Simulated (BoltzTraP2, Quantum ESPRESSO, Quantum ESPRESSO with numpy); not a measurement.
## BN: Seebeck coefficient, 900 K against p-type doping, fitted and tested on a withheld row

System: BN, 1 B and 1 N in the cell, space group Cm. Cell as run: a = 2.487, b = 2.487, c = 3.478 Å, angles 100.4, 100.2, 119.9°, 2 atoms. From the study “BN: band edges, effective masses and transport”.

Method: DFT LDA, scalar-relativistic, plane waves, PseudoDojo norm-conserving pseudopotentials (Quantum ESPRESSO 7.5). Settings shared by all rows: cutoff 84 Ry. Semilocal functionals usually give gaps that are too small, and light masses that are too light along with them.

Mean of the diagonal.

Results; the value marked ? is withheld:

| p-type doping (cm⁻³) | Seebeck coefficient, 900 K (μV/K) |
| --- | --- |
| 1.000e17 | ? |
| 1.000e18 | 703.2 |
| 3.000e18 | 608.6 |
| 1.000e19 | 505.2 |
| 3.000e19 | 411.5 |
| 1.000e20 | 310.9 |
| 3.000e20 | 224.7 |
| 1.000e21 | 145.6 |

Q: Choose a law, fit it, and give the withheld Seebeck coefficient, 900 K (p-type doping = 1.000e17 cm⁻³).

**Law.** For a non-degenerate semiconductor the Seebeck coefficient moves by (k/e) ln 10 = 198 μV/K for each decade of carriers, a straight line in log10 n. Only rows with |S| over 200 μV/K (a picked bound, near the onset of degeneracy) and past any maximum of |S| are used. In symbols, S = c0 + c1 log10 n, with Seebeck coefficient, 900 K in μV/K.

**Fit.** Least squares on 6 rows: the means are 19.2385 for log10 n and 460.683 for the value; the sums about the means are Sxx = 4.34129 and Sxy = -841.668. So c1 = Sxy/Sxx = -193.875 and c0 = 460.683 − c1 × 19.2385 = 4190.55.

| p-type doping (cm⁻³) | log10 n | computed | fit | computed − fit |
| --- | --- | --- | --- | --- |
| 1.000e18 | 18 | 703.2 | 700.80 | 2.40 |
| 3.000e18 | 18.477 | 608.6 | 608.32 | 0.28 |
| 1.000e19 | 19 | 505.2 | 506.93 | -1.73 |
| 3.000e19 | 19.477 | 411.5 | 414.45 | -2.95 |
| 1.000e20 | 20 | 310.9 | 313.05 | -2.15 |
| 3.000e20 | 20.477 | 224.7 | 220.57 | 4.13 |

The slope is -194 μV/K a decade, 98 % of the non-degenerate 198.

**Prediction.** At p-type doping = 1.000e17 cm⁻³, log10 n = 17, so the law predicts 894.68 μV/K. The computed value is 901.6 μV/K, 6.92 above the prediction (0.8 % of it). The row lies beyond the fitted rows, so this is an extrapolation. The miss is 2.7 times the rms residual of the fit, 2.55.

Wall times in the study that this comes from, which may hold more runs than are used here (Quantum ESPRESSO's pw.x, LDA, BN, 2 atoms, cutoff 84 Ry), all on 4 MPI ranks of Arm Neoverse V2, shared host:

| run | k-mesh | dense mesh | runs | wall time |
| --- | --- | --- | --- | --- |
| SCF | 8×8×8 | – | 1 | 8.3 s |
| cell relaxation | 10×10×10 | – | 1 | 2.8 min |
| SCF | 10×10×10 | – | 1 | 23 s |
| states at fixed density | 8×8×8 | 8×8×8 | 1 | 9.5 s |
| bands at fixed density | – | – | 4 | 1.5 to 4.5 s each |

Each time is that of one step. Some steps read the files of earlier runs, which need not all be listed here.

[Hosts, paths, dates, database ids (printed as entryN), source tags and the programs' standing remarks are cut or masked in the printed files.]
